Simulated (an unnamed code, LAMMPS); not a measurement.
**What do other settings change for liquid (Cs,Li)Cl at 1300 K (106 atoms)?**

Density of this cell: 1.85 g/cm³. The cell holds 106 atoms: 12 Cs, 41 Li and 53 Cl. Its edges and angles: a = 14.984 Å, b = 14.984 Å, c = 14.984 Å, α = 90.0°, β = 90.0°, γ = 90.0°. 106 atoms (12 Cs, 41 Li, 53 Cl) placed at random at 1.85 g/cm³, melted at 1800 K for 10 ps at fixed volume with the Lennard-Jones and Coulomb ion parameters for SPC/E (Joung and Cheatham, J. Phys. Chem. B 112, 9020 (2008)), full charges. Snapshot at the end of a hold of 20 ps at 1300 K and fixed volume.

Geometry: as built.

Reference run: Kohn-Sham DFT, PBE, PAW (set soft_2), plane waves (unnamed code), cutoff 420 eV, Γ point, fermi-dirac smearing of 0.05 eV.

```
r.m.s. force component                           : 0.3479 eV/Å
pressure                                         : -0.5629 GPa
gap (highest filled to lowest empty level) : 3.571 eV
SCF cycles                                       : 8
time                                             : 42 s on 8 threads of AMD EPYC 7R43, shared host
```

Variants, in no order:
A. support functions medium
B. charge -1 (smearing 0.025 eV, spin polarised)
C. cutoff 200 eV

Q: Order the variants from the smallest to the largest r.m.s. change of the forces.

A, C, B.

```
                                         variant  Δ force, r.m.s. (meV/Å)  share of r.m.s. force (%)
                     A. support functions medium                    0.134                     0.0386
                                C. cutoff 200 eV                     15.6                       4.49
B. charge -1 (smearing 0.025 eV, spin polarised)                     37.6                       10.8
```

[Logs are printed without paths, hosts, clocks, repeated set-up lines and the standing remarks that a program may print on its own settings, such as how far it seeks lower states.]

[Hosts, paths, dates, database ids (printed as entryN), source tags and the programs' standing remarks are cut or masked in the printed files.]
